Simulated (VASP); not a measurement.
# Potassium iodide: the part of the hybrid-functional gap opening lost by screening long-range exchange

I have PBE0 and HSE06 gaps for rock-salt KI and want to know whether their difference makes sense. It matters for defect work: colour-centre levels are placed against band edges, and these move when the long-range exchange is dropped. How much of the gap opening of the global hybrid should HSE lose? The starting structure came from the Crystallography Open Database.

## Gap and share of exchange

In generalised Kohn-Sham theory the one-electron operator is

$$\hat H(\alpha)=\hat H(0)+\alpha\left(\hat V_x^{\rm exact}-\hat V_x^{\rm PBE}\right).$$

If the orbitals hardly change with $\alpha$, each level moves by $\alpha$ times a fixed expectation value, so

$$E_g(\alpha)\simeq E_g(0)+\alpha\,\frac{dE_g}{d\alpha}.$$

HSE splits the interaction,

$$\frac1r=\frac{\operatorname{erfc}(\omega r)}{r}+\frac{\operatorname{erf}(\omega r)}{r},$$

and keeps exact exchange only for the first part. I need what the second part gives to the gap.

## The long-range part as a constant

From the definition of the error function,

$$\frac{\operatorname{erf}(\omega r)}{r}=\frac{2}{\sqrt\pi}\int_0^{\omega}e^{-r^2s^2}\,ds\;\longrightarrow\;\frac{2\omega}{\sqrt\pi}\equiv c\qquad(\omega r\ll1).$$

I write $e^2$ for $e^2/4\pi\varepsilon_0$ in the derivation. With $\rho(\mathbf r,\mathbf r')=\sum_j\phi_j(\mathbf r)\phi_j^*(\mathbf r')$, summed over filled orbitals of one spin, a constant interaction gives

$$-ce^2\int\rho(\mathbf r,\mathbf r')\,\phi_n(\mathbf r')\,d^3r'=\begin{cases}-ce^2\phi_n(\mathbf r)&\text{filled}\\0&\text{empty.}\end{cases}$$

Filled levels drop by $ce^2$ and empty ones stay.

To see that this is the largest possible effect, I write the lowering of level $n$ by the true long-range interaction in Fourier form:

$$\Lambda_n=e^2\int\frac{d^3p}{(2\pi)^3}\,\frac{4\pi e^{-p^2/4\omega^2}}{p^2}\sum_{j\,\rm filled}\left|\langle j|e^{i\mathbf p\cdot\mathbf r}|n\rangle\right|^2 .$$

The sum lies between 0 and 1, and the integral without it is $c$. Hence a filled level drops by at most $ce^2$, while an empty one can only drop, which also reduces the gap contribution.

HSE puts semilocal long-range exchange in place of what it removes. For a constant interaction and a compact hole holding one electron, that energy is $-\tfrac12ce^2N$ for $N$ electrons. Its potential is $-\tfrac12ce^2$ everywhere and shifts both edges alike, so I neglect it. With fixed orbitals the largest loss is then

$$L^{\max}=\alpha\,\frac{e^2}{4\pi\varepsilon_0}\,\frac{2\omega}{\sqrt\pi}.$$

## Finite range

For a hole with weight $(2\pi\sigma^2)^{-3/2}e^{-r^2/2\sigma^2}$, the mean of $e^{-r^2s^2}$ is $(1+2\sigma^2s^2)^{-3/2}$. Therefore

$$\left\langle\frac{\operatorname{erf}(\omega r)}{r}\right\rangle=\frac{2}{\sqrt\pi}\int_0^\omega\frac{ds}{(1+2\sigma^2s^2)^{3/2}}=\frac{2\omega}{\sqrt\pi}\,\frac{1}{\sqrt{1+2\omega^2\sigma^2}} .$$

The last factor is the share $q$ of the largest loss that occurs.

| quantity | symbol | value | unit | origin |
| --- | --- | --- | --- | --- |
| k-point mesh of the calculation | $\mathbf{k}$ | 4×4×4 | – | setting of the run |
| k-point mesh of the PBE run | $\mathbf{k}_0$ | 6×6×6 | – | setting of the run |
| band edges (direct gap): valence top, conduction bottom (fractional k) | $\mathbf{k}_v, \mathbf{k}_c$ | (0, 0, 0), (0, 0, 0) | – | computed [1] |
| PBE gap | $E_g(0)$ | 3.980 | eV | computed [1] |
| share of exact exchange in the global hybrid | $\alpha_g$ | 0.25 | – | setting of the run |
| gap of that global hybrid | $E_g(\alpha_g)$ | 5.665 | eV | computed [2] |
| share of short-range exact exchange in HSE | $\alpha$ | 0.25 | – | setting of the run |
| range parameter of HSE06 | $\omega_6$ | 0.2 | 1/Å | setting of the run |
| computed HSE06 gap, used from here on to size the hole | $E_g^{HSE06}$ | 4.993 | eV | computed [3] |
| electronic dielectric constant, mean (field response) | $\varepsilon_\infty$ | 2.959 | – | computed [4] |
| functional and k mesh of the field response | $\mathbf{k}_\varepsilon$ | LDA, 8×8×8 | – | setting of the run |

[1] Computed: VASP 6.6.1, plane waves and PAW, Kohn-Sham DFT, PBE.

[2] Computed: VASP 6.6.1, plane waves and PAW, Kohn-Sham DFT, PBE0.

[3] Computed: VASP 6.6.1, plane waves and PAW, Kohn-Sham DFT, HSE06.

[4] Computed: VASP 6.6.1, plane waves and PAW, Kohn-Sham DFT, LDA.

Constants: $e^2/4\pi\varepsilon_0$ = 14.4 eV Å; $a_B$ = 0.52918 Å.

## Numbers

The slope follows from the PBE and PBE0 gaps:

$$\frac{dE_g}{d\alpha}=\frac{5.665-3.980}{0.25}\ \text{eV}=6.740\ \text{eV}.$$

At HSE's share,

$$E_g^{\rm glob}=3.980\ \text{eV}+0.25\times6.740\ \text{eV}=5.665\ \text{eV}.$$

This is the PBE0 gap again, because the two shares are equal. Neither linearity nor the PBE gap therefore affects the estimated HSE06 gap.

The largest loss is

$$L_6^{\max}=0.25\times14.4\ \text{eV Å}\times\frac{2\times0.2\ \text{Å}^{-1}}{\sqrt\pi}=0.8124\ \text{eV},$$

which leaves

$$E_g^{06}=5.665\ \text{eV}-0.8124\ \text{eV}=4.853\ \text{eV}.$$

Now I use the computed HSE06 gap to size the hole:

$$q=\frac{5.665-4.993}{0.8124}=0.827,$$

$$\sigma=\frac{1}{\omega_6}\sqrt{\frac12\left(\frac1{q^2}-1\right)}=\frac{1}{0.2\ \text{Å}^{-1}}\sqrt{\frac12\left(\frac1{0.827^2}-1\right)}=2.4\ \text{Å}.$$

This is a fit: putting $\sigma$ back must return the HSE06 gap. A run at another $\omega$ would test the Gaussian form.

HSE removes the long-range exact exchange completely, whereas a dielectric weakens it to about $1/\varepsilon_\infty$. For scale, a global hybrid with that share would have, by linear extrapolation,

$$E_g^{1/\varepsilon}=3.980\ \text{eV}+\frac{6.740\ \text{eV}}{2.959}=6.258\ \text{eV}.$$

| step | symbol | value | unit |
| --- | --- | --- | --- |
| slope of the gap with the share | $dE_g/d\alpha$ | 6.740 | eV |
| global-hybrid gap at HSE's share | $E_g^{glob}$ | 5.665 | eV |
| largest loss | $L_6^{\max}$ | 0.8124 | eV |
| HSE06 gap with the largest loss | $E_g^{06}$ | 4.853 | eV |
| share of the largest loss that occurs | $q$ | 0.827 | – |
| effective range of the exchange at the two edges that this implies, read as a Gaussian width | $\sigma$ | 2.4 | Å |
| gap of a global hybrid with share 1/ε∞ | $E_g^{1/\varepsilon}$ | 6.258 | eV |

| quantity | by hand | reference | unit | hand value less reference |
| --- | --- | --- | --- | --- |
| HSE06 gap with the largest loss, against the HSE06 calculation | 4.853 | 4.993 (a) | eV | −0.14 (−2.8 %) |

(a) Full calculation, as in [3].

## What the comparison tells me

The reference is a calculation, and the estimate lies 0.14 eV below it, on the side expected when the largest loss is subtracted. The small percentage flatters the model, since most of the gap was taken from PBE0. The quantity under test is the loss: 0.8124 eV estimated against 0.672 eV computed, about a fifth too much.

The global hybrid opens the PBE gap by 1.685 eV. The constant-interaction limit lets HSE06 lose just under half of that; the computed loss is about 40 %.

I do not read $\sigma$ as the plain width of the hole around an iodide ion. If that hole had a width of roughly 1.5 Å, which is my guess for a compact closed-shell anion, the expansion $1-q\simeq\omega^2\sigma^2$ would give about 0.09, half of the missing share. The lowering of the conduction edge, shown by $\Lambda_n$, acts in the same direction. So, I would argue, does the neglected semilocal term, if the valence edge sits in denser regions and is pulled down more. Both inflate the fitted $\sigma$, so a large value alone is no evidence of covalent bonding. The full calculations show where the miss arises: going from PBE0 to HSE06 raises the valence edge by roughly 0.4 eV and lowers the conduction edge by roughly 0.3 eV, both measured from the average electrostatic potential. The constant-interaction limit, with its semilocal shift included, gives about 0.4 eV for each, so most of the miss sits at the conduction edge. How exact and semilocal exchange share it there, the edges alone do not tell.

The HSE06 gap is also no measured gap of KI. Spin-orbit coupling, absent here, would raise the iodine-derived valence top by a few tenths of an eV, but it should nearly cancel in the difference between the two hybrids.

## The limiting input

The largest loss scales as $\alpha\omega$, and both are fixed settings. The weak input is the PBE0 gap on the 4×4×4 mesh, because unscreened exchange converges slowly and depends there on the treatment of the Coulomb singularity. Its error passes one for one into the estimated HSE06 gap. For the fitted range,

$$\frac{d\sigma}{\sigma}=-\frac{dq}{q(1-q^2)}\approx-4\,dq .$$

If the PBE0 gap were too large by 0.05 eV, a rough guess at the mesh error, $q$ would be too large by about 0.06 and $\sigma$ too small by about a quarter. The size of the loss survives such an error; the second figure of $\sigma$ does not.

Measured cost of this study's runs, whether or not they are used above (VASP, KI, 2 atoms, cutoff 350 eV), all on 4 MPI ranks of Intel Xeon 6975P-C (Granite Rapids), shared host:

| run | level | k-mesh | wall time |
| --- | --- | --- | --- |
| relaxation of atoms | LDA | 6×6×6 | 2.6 s |
| SCF and bands | PBE | 6×6×6 | 12 s |
| SCF and bands | HSE06 | 4×4×4 | 3.3 min |
| dielectric response | LDA | 8×8×8 | 43 s |
| SCF and bands | PBE0 | 4×4×4 | 3.1 min |
